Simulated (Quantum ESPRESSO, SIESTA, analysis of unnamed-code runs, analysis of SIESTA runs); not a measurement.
# B_i (4-fold void) in BAs (F-43m): levels and formation energies (SIESTA)

Question: at which Fermi levels does B_i (4-fold void) in BAs (F-43m) change its charge? Model: a cell of 54 host atoms with 1 B put in.

Calculated with SIESTA 5.4.2; SIESTA numerical-orbital DFT, PBEsol, DZP basis, PseudoDojo 0.4.1 potentials converted to PSML; charged supercells in a uniform background, point-charge correction with alignment at far sites.

Experimental background.

For BAs, zinc blende (single crystal grown by chemical vapor transport, 300 K), “Basic Physical Properties of Cubic Boron Arsenide” (2019, arxiv:1911.11281) gives, by UV-visible absorption: band gap (indirect optical gap from absorption edge) 1.82 eV [room-temperature optical absorption edge, not a zero-temperature fundamental gap].

Most raw output is cut from this account.

## Step 1: Starting point

The cell holds 55 atoms: 28 B and 27 As. Its edges and angles: a = 10.225 Å, b = 10.225 Å, c = 10.225 Å, α = 59.9°, β = 59.9°, γ = 59.9°. It derives from BAs (space group F-43m). Nearest the centre at fractional (0.917, 0.250, 0.250): B55 at 0.00 Å, B7 at 2.09 Å, B3 at 2.09 Å, B45 at 2.09 Å, B9 at 2.09 Å, As8 at 2.41 Å, As4 at 2.41 Å, As46 at 2.41 Å.

Structure file:

```xyz
55
Lattice="0.0066 7.2299 7.2299 7.2299 0.0066 7.2299 7.2299 7.2299 0.0066" Properties=species:S:1:pos:R:3 pbc="T T T"
B     0.0003    0.0003    0.0003
As    1.2053    1.2053    1.2053
B     2.4102    2.4102    0.0025
As    3.6153    3.6153    1.2075
B     4.8202    4.8202    0.0047
As    6.0253    6.0253    1.2098
B     2.4102    0.0025    2.4102
As    3.6153    1.2075    3.6153
B     4.8202    2.4124    2.4124
As    6.0253    3.6175    3.6175
B     7.2301    4.8224    2.4146
As    8.4352    6.0275    3.6197
B     4.8202    0.0047    4.8202
As    6.0253    1.2098    6.0253
B     7.2301    2.4146    4.8224
As    8.4352    3.6197    6.0275
B     9.6401    4.8246    4.8246
As   10.8452    6.0297    6.0297
B     0.0025    2.4102    2.4102
As    1.2075    3.6153    3.6153
B     2.4124    4.8202    2.4124
As    3.6175    6.0253    3.6175
B     4.8224    7.2301    2.4146
As    6.0275    8.4352    3.6197
B     2.4124    2.4124    4.8202
As    3.6175    3.6175    6.0253
B     4.8224    4.8224    4.8224
As    6.0275    6.0275    6.0275
B     7.2324    7.2324    4.8246
As    8.4374    8.4374    6.0297
B     4.8224    2.4146    7.2301
As    6.0275    3.6197    8.4352
B     7.2324    4.8246    7.2324
As    8.4374    6.0297    8.4374
B     9.6423    7.2346    7.2346
As   10.8474    8.4396    8.4396
B     0.0047    4.8202    4.8202
As    1.2098    6.0253    6.0253
B     2.4146    7.2301    4.8224
As    3.6197    8.4352    6.0275
B     4.8246    9.6401    4.8246
As    6.0297   10.8452    6.0297
B     2.4146    4.8224    7.2301
As    3.6197    6.0275    8.4352
B     4.8246    7.2324    7.2324
As    6.0297    8.4374    8.4374
B     7.2346    9.6423    7.2346
As    8.4396   10.8474    8.4396
B     4.8246    4.8246    9.6401
As    6.0297    6.0297   10.8452
B     7.2346    7.2346    9.6423
As    8.4396    8.4396   10.8474
B     9.6445    9.6445    9.6445
As   10.8496   10.8496   10.8496
B     3.6210    8.4365    8.4365
```

The host's dielectric constants go in as inputs: 10.03 for the electrons alone, 10.13 with the ions, from a response run on this crystal (DFPT, PBEsol, Quantum ESPRESSO) at that run's own cell.

The cell's shortest repeat is 10.2 Å.

The primitive cell was relaxed at this level beforehand, to 27.96 Å³.

The defect-free supercell was relaxed beforehand, from displaced atoms: they ended at most 0.01 Å from the sites they started about, so the symmetric structure holds.

## Step 2: Band edges

Levels are counted from the valence top, which comes from the unit cell, dense mesh; the energy of the host comes from the defect-free supercell at the defects' own k-points, so that the host's part of the sampling error cancels.

Input file host.fdf:

```
SystemName                      BAs
SystemLabel                     host
NumberOfSpecies                 2
NumberOfAtoms                   2
%block ChemicalSpeciesLabel
  1    5 B
  2   33 As
%endblock ChemicalSpeciesLabel
LatticeConstant                 1.0 Ang
%block LatticeVectors
     0.002214000     2.409960000     2.409960000
     2.409960000     0.002214000     2.409960000
     2.409960000     2.409960000     0.002214000
%endblock LatticeVectors
AtomicCoordinatesFormat         Fractional
%block AtomicCoordinatesAndAtomicSpecies
     0.000053296     0.000053296     0.000053296  1
     0.249958214     0.249958214     0.249958214  2
%endblock AtomicCoordinatesAndAtomicSpecies
%block kgrid.MonkhorstPack
   12   0   0  0.00
    0  12   0  0.00
    0   0  12  0.00
%endblock kgrid.MonkhorstPack
XC.Functional                   GGA
XC.Authors                      PBEsol
PAO.BasisSize                   DZP
PAO.EnergyShift                 0.005 Ry
Mesh.Cutoff                     300 Ry
OccupationFunction              FD
ElectronicTemperature           0.01 eV
MaxSCFIterations                150
SCF.MustConverge                true
SCF.Mixer.Method                Pulay
SCF.Mixer.Weight                0.2
SCF.Mixer.History               10
SCF.DM.Tolerance                1.0e-4
SCF.H.Tolerance                 1.0e-3 eV
WriteForces                     true
Charge.Mulliken                 end
```

Started as:

```console
> OMP_NUM_THREADS=1 siesta host.fdf > host.out
```

It took 38 s on 1 MPI rank of Intel Xeon Platinum 8375C at 2.90GHz (Ice Lake), shared host; peak memory 0.2 GiB.

The gap at this level is 1.38 eV.

Test of the sampling: at one point at (¼, ¼, ¼) the host's energy lies 151 meV an atom above its value on the primitive cell's dense mesh, too far, so all defect runs take a 2×2×2 mesh.

## Step 3: Relaxing each charge state

Each state starts from the atoms near the defect displaced at random, so that no symmetry of the ideal site is imposed. An odd electron count needs spin polarisation, and the total moment is held fixed to keep the state apart from its neighbours in spin. Charge 0 is shown in full.

Input file defect.fdf:

```
SystemName                      B28As27
SystemLabel                     defect
NumberOfSpecies                 2
NumberOfAtoms                   55
%block ChemicalSpeciesLabel
  1    5 B
  2   33 As
%endblock ChemicalSpeciesLabel
LatticeConstant                 1.0 Ang
%block LatticeVectors
     0.006642000     7.229880000     7.229880000
     7.229880000     0.006642000     7.229880000
     7.229880000     7.229880000     0.006642000
%endblock LatticeVectors
AtomicCoordinatesFormat         Fractional
%block AtomicCoordinatesAndAtomicSpecies
     0.003196987     0.002550065    -0.000102149  1
     0.078182525     0.087285422     0.085503187  2
     0.002324985    -0.005961816     0.334989156  1
     0.084329615     0.086766956     0.410883572  2
     0.003269732    -0.004392127     0.664332751  1
     0.083319404     0.083319404     0.749986071  2
    -0.000802901     0.328040129     0.003407214  1
     0.080815620     0.421473134     0.084960150  2
    -0.003292788     0.329879399     0.337712274  1
     0.078179201     0.420291726     0.415519306  2
     0.000017765     0.333351099     0.666684432  1
     0.083161494     0.417690825     0.754358677  2
     0.000985013     0.670234263     0.001227363  1
     0.083319404     0.749986071     0.083319404  2
     0.000017765     0.666684432     0.333351099  1
     0.079514692     0.753254209     0.420281071  2
     0.000017765     0.666684432     0.666684432  1
     0.083319404     0.749986071     0.749986071  2
     0.333089074     0.005303549    -0.000594555  1
     0.419412550     0.084727314     0.077387146  2
     0.329050659    -0.000530188     0.338722075  1
     0.416652738     0.083319404     0.416652738  2
     0.333351099     0.000017765     0.666684432  1
     0.416652738     0.083319404     0.749986071  2
     0.331004609     0.330519037    -0.000622171  1
     0.416652738     0.416652738     0.083319404  2
     0.333351099     0.333351099     0.333351099  1
     0.421865803     0.413659426     0.413385101  2
     0.333351099     0.333351099     0.666684432  1
     0.416652738     0.416652738     0.749986071  2
     0.333351099     0.666684432     0.000017765  1
     0.416652738     0.749986071     0.083319404  2
     0.333351099     0.666684432     0.333351099  1
     0.416652738     0.749986071     0.416652738  2
     0.333351099     0.666684432     0.666684432  1
     0.416652738     0.749986071     0.749986071  2
     0.666684432     0.000017765     0.000017765  1
     0.745832049     0.087232603     0.086204934  2
     0.664177712     0.002165917     0.337825187  1
     0.754595145     0.080443295     0.412880824  2
     0.665432662    -0.004031118     0.672154915  1
     0.746923397     0.079671638     0.752192451  2
     0.661999578     0.337037089    -0.001916996  1
     0.751932052     0.414147034     0.087937057  2
     0.669006558     0.335281070     0.335073874  1
     0.754981679     0.414498785     0.412560147  2
     0.664320079     0.333618381     0.672205768  1
     0.749986071     0.416652738     0.749986071  2
     0.661653015     0.667129146    -0.000118037  1
     0.753027537     0.744282989     0.085789867  2
     0.662221432     0.671940635     0.333118409  1
     0.749986071     0.749986071     0.416652738  2
     0.666684432     0.666684432     0.666684432  1
     0.749986071     0.749986071     0.749986071  2
     0.920289251     0.250872392     0.251203283  1
%endblock AtomicCoordinatesAndAtomicSpecies
%block kgrid.MonkhorstPack
    2   0   0  0.50
    0   2   0  0.50
    0   0   2  0.50
%endblock kgrid.MonkhorstPack
XC.Functional                   GGA
XC.Authors                      PBEsol
PAO.BasisSize                   DZP
PAO.EnergyShift                 0.005 Ry
Mesh.Cutoff                     300 Ry
Spin                            polarized
%block DM.InitSpin
     3   0.200
     7   0.200
     9   0.200
    45   0.200
    55   0.200
%endblock DM.InitSpin
Spin.Fix                        true
Spin.Total                      1.0
OccupationFunction              FD
ElectronicTemperature           0.01 eV
MaxSCFIterations                150
SCF.MustConverge                true
SCF.Mixer.Method                Pulay
SCF.Mixer.Weight                0.1
SCF.Mixer.History               10
SCF.DM.Tolerance                3.0e-4
SCF.H.Tolerance                 3.0e-3 eV
WriteForces                     true
Charge.Mulliken                 end
SaveRho                         true
SaveElectrostaticPotential      true
Charge.Hirshfeld                end
Charge.Voronoi                  end
MD.TypeOfRun                    Broyden
MD.Steps                        90
MD.MaxForceTol                  0.04 eV/Ang
MD.MaxDispl                     0.15 Ang
WriteCoorStep                   true
AtomCoorFormatOut               Fractional
```

Started as:

```console
> OMP_NUM_THREADS=1 siesta defect.fdf > defect.out
```

Run time: 89 min. Hardware: 1 MPI rank; peak memory 1.4 GiB.

The steps and moves of this run count from the displaced start.

Relaxation path:

| step | energy less that of the first step (eV) | largest force (eV/Å) |
| --- | --- | --- |
| 0 | 0.0000 | 3.2480 |
| 1 | -1.1057 | 1.6751 |
| 2 | -1.6222 | 0.6548 |
| 3 | -1.7459 | 0.3681 |
| 4 | -1.7834 | 0.1836 |
| 5 | -1.7936 | 0.0675 |
| 6 | -1.7951 | 0.0394 |

The atoms that moved most (Å):

```csv
atom,dx,dy,dz,length
B3,0.096,-0.087,0.088,0.156
As46,0.150,-0.004,-0.026,0.153
B9,-0.091,-0.095,-0.045,0.139
As4,0.013,0.129,-0.038,0.135
B7,0.107,0.068,-0.042,0.134
As44,-0.006,-0.133,-0.001,0.134
B45,-0.102,0.060,0.048,0.128
As2,-0.122,0.028,0.009,0.125
```

Neighbours of B55 at the end:

| atom | distance (Å) |
| --- | --- |
| B9 | 1.865 |
| B7 | 1.941 |
| B45 | 1.963 |
| B3 | 2.024 |
| As8 | 2.455 |
| As46 | 2.469 |
| As4 | 2.482 |
| As44 | 2.518 |
| As2 | 2.532 |
| As40 | 2.544 |

Energies on the run's own zero. States near gap, by row:

```csv
spin,k,band,energy (eV),filled by count
up,0,241,-5.878,1
up,0,242,-5.397,1
up,0,243,-5.026,1
up,0,244,-5.018,1
up,0,245,-3.73,1
up,0,246,-3.283,0
up,0,247,-3.236,0
up,0,248,-3.009,0
up,0,249,-2.944,0
up,1,241,-5.97,1
up,1,242,-5.631,1
up,1,243,-5.4,1
up,1,244,-4.733,1
up,1,245,-3.478,1
up,1,246,-3.179,0
up,1,247,-2.866,0
up,1,248,-2.808,0
up,1,249,-2.392,0
down,0,240,-5.954,1
down,0,241,-5.853,1
down,0,242,-5.231,1
down,0,243,-5.009,1
down,0,244,-5,1
down,0,245,-3.576,0
down,0,246,-3.222,0
down,0,247,-3.184,0
down,0,248,-2.98,0
down,1,240,-6.204,1
down,1,241,-5.953,1
down,1,242,-5.61,1
down,1,243,-5.383,1
down,1,244,-4.59,1
down,1,245,-3.318,0
down,1,246,-3.089,0
down,1,247,-2.782,0
down,1,248,-2.702,0
```

Spin density in the ac plane at fractional y = 0.250, through the centre, with atoms of B within 0.45 Å of it.

Ten even steps from '_' (0.00 e/Å³) to '@' (0.10 e/Å³), each cell a mean:
```
__________________________________________________________
__________________________________________________________
__________________________________________________________
__________________________________________________________
__________________________________________________________
__________________________________________________________
__________________________________________________________
__________________________________________________________
__________________________________________________________
__________________________________________________________
__________________________________________________________
__________________________________________________________
__________________________________________________________
__________________________________________________________
__________________________________________________....____
..__________________________________________..::::------::
::__________________________________________..--++**####++
--..__________________________________________::++@@****##
--..____________________________________________::**@@%%**
--..______________________________________________::==**++
::..________________________________________________..::--
..______________________________________________________..
__________________________________________________________
__________________________________________________________
```
Columns run along a (10.2 Å), rows up along c (10.2 Å). Atoms in or near the plane, at fractional coordinates: B at (0.92, 0.25).

Electrostatic potential energy in the ac plane at fractional y = 0.250, through the centre, with atoms of B within 0.45 Å of it. With pseudopotentials it is smooth inside the atoms' cores, unlike the true potential.

Ten even steps from '0' (-17 eV) to '9' (-1 eV), each cell a mean:
```
76679999985457999987546899998
98889999998778999999878899999
99889999999888999999988899999
99888999999988899999988889999
88888888888888888888888888888
57888888756788888765678888876
12689998631378998751147899874
21379999741158999873126899986
64578999975457999997556899998
98789999998778999999878899999
99889999999988999999988899999
99888999999988899999998889999
99888888888888889988888888888
67888888755788888875578888875
13689998631378999862136877762
00479999741158999973004653453
42479999985457999997434520003
56789999998878999999877730000
27889999999988999999988872000
47888999999988899999998887411
67888888888888888888888888765
35788888755788888765688888863
01589998631368998752257899862
21379999851147999863026899986
```
Columns run along a (10.2 Å; values clipped at the 3rd and 97th percentile), rows up along c (10.2 Å). Atoms in or near the plane, at fractional coordinates: B at (0.92, 0.25).

The states that were run, at 2×2×2 shifted by half a step, on 1 MPI rank of Intel Xeon Platinum 8375C at 2.90GHz (Ice Lake), shared host:

```csv
charge,moment (μB),outcome,structures computed,largest displacement of a host atom from its site (Å),lowest empty less highest filled level (eV),time
+1,0,converged,9,0.10,1.15,53 min
+3,0,converged,9,0.09,0.01,66 min
0,1,converged,7,0.15,-0.15,89 min
+2,1,converged,9,0.09,0.00,90 min
```

At charge +3, 0 and +2 filled and empty levels, counted over both spins and all k-points, touch or overlap: the last carrier shares a level or a band, or the held moment keeps an electron of one spin above an empty level of the other.

Against the host's sites the lattice moves most at charge 0 (0.15 Å); the smallest move among the states is 0.09 Å.

## Step 4: Corrections and levels

A charged cell interacts with its images and the background. The point-charge term, screened by the static dielectric constant, takes that out, and the potential far from the defect is aligned with the host's. Chemical potentials: As (grey arsenic (A7)) and B (alpha-rhombohedral (B12)), run alike.

By state, in eV; the first energy still holds the atoms taken out or put in:

| charge | moment (μB) | energy over the host, electrons at the valence top | point-charge term | potential shift at far sites | its spread | correction |
| --- | --- | --- | --- | --- | --- | --- |
| 0 | 1 | -73.355 | 0.000 | - | - | 0.000 |
| +1 | 0 | -74.566 | 0.226 | -0.068 | 0.027 | 0.157 |
| +2 | 1 | -74.429 | 0.902 | -0.115 | 0.020 | 0.672 |
| +3 | 0 | -74.148 | 2.029 | -0.179 | 0.021 | 1.492 |

Potentials at atomic sites for charge +1, some of the atoms; distances and the model charge refer to the site on which the defect was built:

```csv
atom,distance from that site (Å),potential less the host's (eV),point-charge model (eV)
B7,1.987,-0.368,-0.280
As40,2.494,-0.333,-0.143
B19,4.017,-0.141,0.035
B39,4.025,-0.145,0.035
B51,4.028,-0.149,0.035
As20,4.171,-0.026,0.041
B17,5.241,0.041,0.063
B27,5.251,0.032,0.063
As18,5.382,-0.015,0.071
As52,5.387,-0.018,0.072
B35,6.255,0.028,0.093
```

Over the charge states the far sites scatter by a standard deviation of up to 0.03 eV about the model once its mean shift is taken off, which is the uncertainty of the alignment.

Limit set by the element alone; other compounds of these elements are not counted. Chemical potentials from the elements' reference states: As 0.00 eV, B -0.16 eV. Formation energies (As-rich), with the Fermi level at the valence top and at the conduction bottom (gap 1.38 eV):

| charge | at valence top (eV) | at conduction bottom (eV) | correction included (eV) |
| --- | --- | --- | --- |
| +3 | 7.26 | 11.39 | 1.49 |
| +2 | 6.15 | 8.91 | 0.67 |
| +1 | 5.50 | 6.88 | 0.16 |
| 0 | 6.56 | 6.56 | 0.00 |

```tsv
Fermi level (eV)	lowest formation energy (eV)
0.00	5.50
0.13	5.63
0.25	5.75
0.38	5.88
0.50	6.00
0.63	6.13
0.75	6.26
0.88	6.38
1.00	6.51
1.13	6.56
1.25	6.56
1.38	6.56
```

Limit set by the element alone; other compounds of these elements are not counted. Chemical potentials from the elements' reference states: B 0.00 eV, As -0.16 eV. Formation energy by charge state (B-rich; gap 1.38 eV):

```csv
charge,at valence top (eV),at conduction bottom (eV),correction included (eV)
+3,7.10,11.23,1.49
+2,5.99,8.75,0.67
+1,5.34,6.72,0.16
0,6.40,6.40,0.00
```

```csv
Fermi level (eV),lowest formation energy (eV)
0.00,5.34
0.13,5.47
0.25,5.59
0.38,5.72
0.50,5.84
0.63,5.97
0.75,6.10
0.88,6.22
1.00,6.35
1.13,6.40
1.25,6.40
1.38,6.40
```

So at this level: (+3/+2) at -1.10 eV (-0.28 without the correction), (+2/+1) at -0.65 eV (-0.14 without the correction) and (+1/0) at 1.05 eV (1.21 without the correction), in a gap of 1.38 eV. (+3/+2) and (+2/+1) lie outside the gap, so the charge beyond is not the lowest at any Fermi level in the gap, within the error of the correction.

Charge transition levels, in eV, zero at the valence-band top of the host:

|  | conduction bottom | valence top |
| --- | --- | --- |
| B_i (4-fold void) | 1.38 | 0.00 |

```csv
,level,energy (eV)
B_i (4-fold void),(+1/0),1.05
```

## Step 5: What came out

```json
{"gap of the host (SIESTA, PBEsol)": "1.38 eV", "level (plus 1/0), SIESTA, PBEsol, DZP, 2×2×2": "1.05 eV above the valence top"}
```

**Reading.** At the level trusted most (SIESTA, PBEsol, DZP, 2×2×2) the charge changes at 1.05 eV (+1/0) above the valence top, in a gap of 1.38 eV. Of the charges placed (0, +1, +2 and +3), the lowest changes at 1.05 eV (+1/0) above the valence top, in a gap of 1.38 eV. (+3/+2) and (+2/+1) reach a band edge before or after the correction; the carrier may then sit in a band, where the point-charge correction doesn't apply and the value depends on how these k-points fill the band, which is not corrected here. Only the charges 0, +1, +2 and +3 were placed; others may be stable too. What this leaves open: PBEsol makes the gap too small and tends to spread out bound carriers.

Comparison with the measured values:

```
                         quantity  measured  PBEsol PseudoDojo, SIESTA
band gap (gap on the k-mesh) (eV)      1.82            1.38 (-0.44 eV)
```

Measured values from arxiv:1911.11281 (2019).

**Verdict.** The band gap is off by -0.44 eV. Local and semilocal functionals usually give gaps below the measured ones. The computed gap is read on a k-mesh, which can miss the band edges. An optical gap can lie under the band gap by the exciton's binding. Zero-point and thermal motion shift the measured gap.

[Logs are printed without paths, hosts, clocks, repeated set-up lines and the standing remarks that a program may print on its own settings, such as how far it seeks lower states.]

[Hosts, paths, dates, database ids (printed as entryN), source tags and the programs' standing remarks are cut or masked in the printed files.]

[For some hosts the program warned that the k-mesh of the response run may be too coarse for force constants and the static dielectric constant; such warnings are not shown here.]

[Charge tables in the logs are Mulliken or Hirshfeld populations, whose sizes and signs can differ; where basis functions stand at a vacancy, SIESTA counts their charge against the missing atom's valence.]

[In relaxation paths of CP2K, step 0 can be the structure after the first move, since the trajectory file begins there, and the last row can be the final structure solved once more.]

[This study's Quantum ESPRESSO runs used version 7.5.]
